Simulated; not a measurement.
## Changed inputs in constrained RPA: NaTiS2 (P-3m1)

What does U in NaTiS2 (P-3m1) depend on besides the window?

Method: constrained RPA on LDA, plane waves, PAW.

Report form: the programs' logs are mostly left out.

### 1. Starting point

Symmetry: P-3m1, No. 164, trigonal system. Conventional cell: a = 3.557 Å, b = 3.557 Å, c = 6.721 Å, α = 90.00°, β = 90.00°, γ = 120.00°. Nearest to Na lie 6 S at 2.83 Å. Nearest to Ti lie 6 S at 2.50 Å. Nearest to S lie 3 Ti at 2.50 Å and 3 Na at 2.83 Å. Farther neighbours and most contacts between anions are not listed.

The cell and positions are those that the Materials Project relaxed with its own functionals (PBE, PBE+U or r2SCAN), kept fixed. The default PAW set here is soft_2. Its files were made with PBE.

### 2. Base: Ti t2g, bands v1 to c2, 6×6×4 mesh, medium accuracy

Constrained RPA screens the interaction with every transition except those inside the target bands, which a later many-body model would treat itself.

The input, input.yaml:

```yaml
crystal:
  lattice:
    - [-2.51544905, 2.51544907, 1.0e-08]
    - [2.51544905, -1.0e-08, -2.51544907]
    - [-3.88026561, -3.88026556, -3.88026556]
  atoms:
    - { symbol: Na, position: [0.0, 0.0, 0.5] }
    - { symbol: Ti, position: [0.0, 0.0, 0.0] }
    - { symbol: S, position: [0.66666667, 0.33333333, 0.78894246] }
    - { symbol: S, position: [0.33333333, 0.66666667, 0.21105754] }
kpoints:
  mp_grid: { grid: [12, 12, 4] }
hamiltonian:
  xc: lda
scf:
  occupations: { method: gaussian, width: 0.08 }
  n_extra_bands: 19
  max_iter: 150
output:
  crpa:
    kmesh: [6, 6, 4]
    target_bands: [v1, c2]
    projections: [{ species: Ti, l: d, shell: 3, orbitals: [dxz, dyz, dxy] }]
  local_orbitals:
    kmesh: [6, 6, 4]
    orbitals: [{ species: Ti, l: d, shell: 3, orbitals: [dxz, dyz, dxy] }]
    window: { bands: [v1, c2] }
    seedname: lo
```

Launch:

```sh
dft run input.yaml --threads 4 --pin off --max-ram 9216MiB --backend cpu --events-out ev --progress --plain --runs-dir out
```

Run time: 3.3 min. Hardware: 4 threads of Arm Neoverse V2, shared host; peak memory 0.64 GiB; 13 min of CPU time.

Numbers from this step:

```yaml
u: 2.400 eV
u_prime_inter_orbital: 1.724 eV
j: 0.3272 eV
bare_v: 13.11 eV
bare_j: 0.4448 eV
stated_bound_on_u: 0.004203 eV
u_over_bare_v: 0.1831
electrons_in_the_window: 1.000
head_of_the_constrained_inverse_dielectric_matrix: 0.1376
least_eigenvalue_of_the_projection_s_overlap: 0.6816
target_functions: 3
bands_in_the_sums: 38
r_m_s_miss_of_the_model_bands: 0.01755 eV
width_of_the_target_bands: 1.835 eV
weight_of_the_projected_orbitals_in_the_window: 0.8718
```

On the Ti t2g shell, screening brings the on-site interaction from 13.1 eV down to U = 2.40 eV.

### 3. Changed: 6×6×2 mesh

input.yaml, the sections that differ from step 2:

```yaml
output:
  crpa:
    kmesh: [6, 6, 2]
    target_bands: [v1, c2]
    projections: [{ species: Ti, l: d, shell: 3, orbitals: [dxz, dyz, dxy] }]
# crystal, kpoints, hamiltonian, scf: as in step 2
```

It took 62 s on 4 threads; peak memory 0.55 GiB.

This step gave:

```
U                                                 : 2.397 eV
U prime (inter-orbital)                           : 1.721 eV
J                                                 : 0.3270 eV
bare V                                            : 13.12 eV
bare J                                            : 0.4445 eV
stated bound on U                                 : 0.004209 eV
U over bare V                                     : 0.1827
electrons in the window                           : 1.000
head of the constrained inverse dielectric matrix : 0.1355
least eigenvalue of the projection's overlap      : 0.6816
target functions                                  : 3
bands in the sums                                 : 38
width of the target bands                         : 1.835 eV
weight of the projected orbitals in the window    : 0.8718
```

On the Ti t2g shell, screening brings the on-site interaction from 13.1 eV down to U = 2.40 eV.

### 4. Changed: 3×3×2 mesh

input.yaml: that of step 3 with these lines changed.

```diff
@@ -20,3 +20,3 @@
   crpa:
-    kmesh: [6, 6, 2]
+    kmesh: [3, 3, 2]
     target_bands: [v1, c2]
```

Wall time 10 s (4 threads); peak memory 0.48 GiB; 39 s of CPU time.

This step gave:

| Item | Value |
| --- | --- |
| U | 2.427 eV |
| U prime (inter-orbital) | 1.737 eV |
| J | 0.3343 eV |
| bare V | 13.39 eV |
| bare J | 0.4516 eV |
| stated bound on U | 0.004656 eV |
| U over bare V | 0.1813 |
| electrons in the window | 1.0000 |
| head of the constrained inverse dielectric matrix | 0.1104 |
| least eigenvalue of the projection's overlap | 0.7114 |
| target functions | 3 |
| bands in the sums | 38 |
| width of the target bands | 1.835 eV |
| weight of the projected orbitals in the window | 0.8718 |

On the Ti t2g shell, screening brings the on-site interaction from 13.4 eV down to U = 2.43 eV.

### 5. Changed: accuracy low

input.yaml: that of step 4 with these lines changed.

```diff
@@ -20,4 +20,5 @@
   crpa:
-    kmesh: [3, 3, 2]
+    kmesh: [6, 6, 4]
     target_bands: [v1, c2]
     projections: [{ species: Ti, l: d, shell: 3, orbitals: [dxz, dyz, dxy] }]
+    accuracy: low
```

It took 99 s on 4 threads; peak memory 0.61 GiB.

Numbers from this step:

| Quantity | Value |
| --- | --- |
| U | 2.384 eV |
| U prime (inter-orbital) | 1.711 eV |
| J | 0.3258 eV |
| bare V | 13.11 eV |
| bare J | 0.4448 eV |
| stated bound on U | 0.05249 eV |
| U over bare V | 0.1819 |
| electrons in the window | 1.000 |
| head of the constrained inverse dielectric matrix | 0.1376 |
| least eigenvalue of the projection's overlap | 0.6816 |
| target functions | 3 |
| bands in the sums | 38 |
| width of the target bands | 1.835 eV |
| weight of the projected orbitals in the window | 0.8718 |

On the Ti t2g shell, screening brings the on-site interaction from 13.1 eV down to U = 2.38 eV.

### 6. Changed: sums over states on smooth products

input.yaml: that of step 5 with these lines changed.

```diff
@@ -23,2 +23,5 @@
     projections: [{ species: Ti, l: d, shell: 3, orbitals: [dxz, dyz, dxy] }]
-    accuracy: low
+    accuracy: sum_over_states
+    pair_densities: pseudo
+    n_empty_bands: 34
+    ecut_chi: 136
```

It took 22 s on 4 threads; peak memory 0.55 GiB.

This variant gives U = 2.51 eV against 2.40 eV. It is a finite sum over empty states with no bound on its error and stays out of the table below.

### 7. Changed: a keyword of another program

input.yaml: that of step 6 with these lines changed.

```diff
@@ -23,5 +23,2 @@
     projections: [{ species: Ti, l: d, shell: 3, orbitals: [dxz, dyz, dxy] }]
-    accuracy: sum_over_states
-    pair_densities: pseudo
-    n_empty_bands: 34
-    ecut_chi: 136
+    NTARGET_STATES: 1
```

The job ended after 0.02 s (4 threads; peak memory 0.023 GiB).

The input was rejected at the start.

The program's message: “Error: YAML parse error: error: line 24 column 5: unknown field `NTARGET_STATES`, expected one of accuracy, bounded_pairs, pair_densities, n_empty_bands, n_guard_bands, ecut_chi, kmesh, target_bands, …”

The fault put into this input: a keyword of another program.

### 8. Changed: potentials

input.yaml: that of step 7 with these lines changed.

```diff
@@ -14,2 +14,3 @@
   xc: lda
+  pseudopotentials: { kind: paw, source: dft }
 scf:
@@ -23,2 +24 @@
     projections: [{ species: Ti, l: d, shell: 3, orbitals: [dxz, dyz, dxy] }]
-    NTARGET_STATES: 1
```

It took 5.1 min on 4 threads; peak memory 1 GiB; 20 min of CPU time.

Numbers from this step:

```
U                                                 : 2.400 eV
U prime (inter-orbital)                           : 1.725 eV
J                                                 : 0.3270 eV
bare V                                            : 13.10 eV
bare J                                            : 0.4448 eV
stated bound on U                                 : 0.004312 eV
U over bare V                                     : 0.1832
electrons in the window                           : 1.000
head of the constrained inverse dielectric matrix : 0.1377
least eigenvalue of the projection's overlap      : 0.6815
target functions                                  : 3
bands in the sums                                 : 38
width of the target bands                         : 1.837 eV
weight of the projected orbitals in the window    : 0.8724
```

On the Ti t2g shell, screening brings the on-site interaction from 13.1 eV down to U = 2.40 eV.

### 9. Side by side

Times are wall times on 4 threads of Arm Neoverse V2, shared host, good to a factor of about two.

| run | bare V (eV) | U (eV) | J (eV) | bound on U (eV) | width (eV) | time |
| --- | --- | --- | --- | --- | --- | --- |
| target window | 13.11 | 2.400 | 0.327 | 0.0042 | 1.84 | 3.3 min |
| 6×6×2 mesh | 13.12 | 2.397 | 0.327 | 0.0042 | 1.84 | 62 s |
| 3×3×2 mesh | 13.39 | 2.427 | 0.334 | 0.0047 | 1.84 | 10 s |
| accuracy low | 13.11 | 2.384 | 0.326 | 0.0525 | 1.84 | 99 s |
| potentials | 13.10 | 2.400 | 0.327 | 0.0043 | 1.84 | 5.1 min |

### 10. What came out

```yaml
target_window: U 2.40 eV, J 0.33 eV
6x6x2_mesh: U 2.40 eV, J 0.33 eV
3x3x2_mesh: U 2.43 eV, J 0.33 eV
accuracy_low: U 2.38 eV, J 0.33 eV
potentials: U 2.40 eV, J 0.33 eV
```

**Reading.** 6×6×2 mesh moves U by −0.003 eV (within the solver's bounds, for the mean over orbitals) at 0.31 times the time. 3×3×2 mesh moves U by +0.03 eV at 0.053 times the time. Accuracy low moves U by −0.02 eV (within the solver's bounds, for the mean over orbitals) at 0.50 times the time. Potentials moves U by +0.0001 eV (within the solver's bounds, for the mean over orbitals). The printed bound covers the solver alone, not the mesh, and no denser mesh than the base was run. The parent state is non-magnetic and the interaction static (zero frequency); U depends on the window and the orbitals, so it belongs to this model alone.

[Paths, hosts, dates, memory and timing lines, banners, echoed tables and standing remarks are left out of the program output.]

[Logs are printed without paths, hosts, clocks, repeated set-up lines and the standing remarks that a program may print on its own settings, such as how far it seeks lower states.]

[Runs of the session that timed out or met a known fault of the program may be left out.]

[Hosts, paths, dates, database ids (printed as entryN), source tags and the programs' standing remarks are cut or masked in the printed files.]
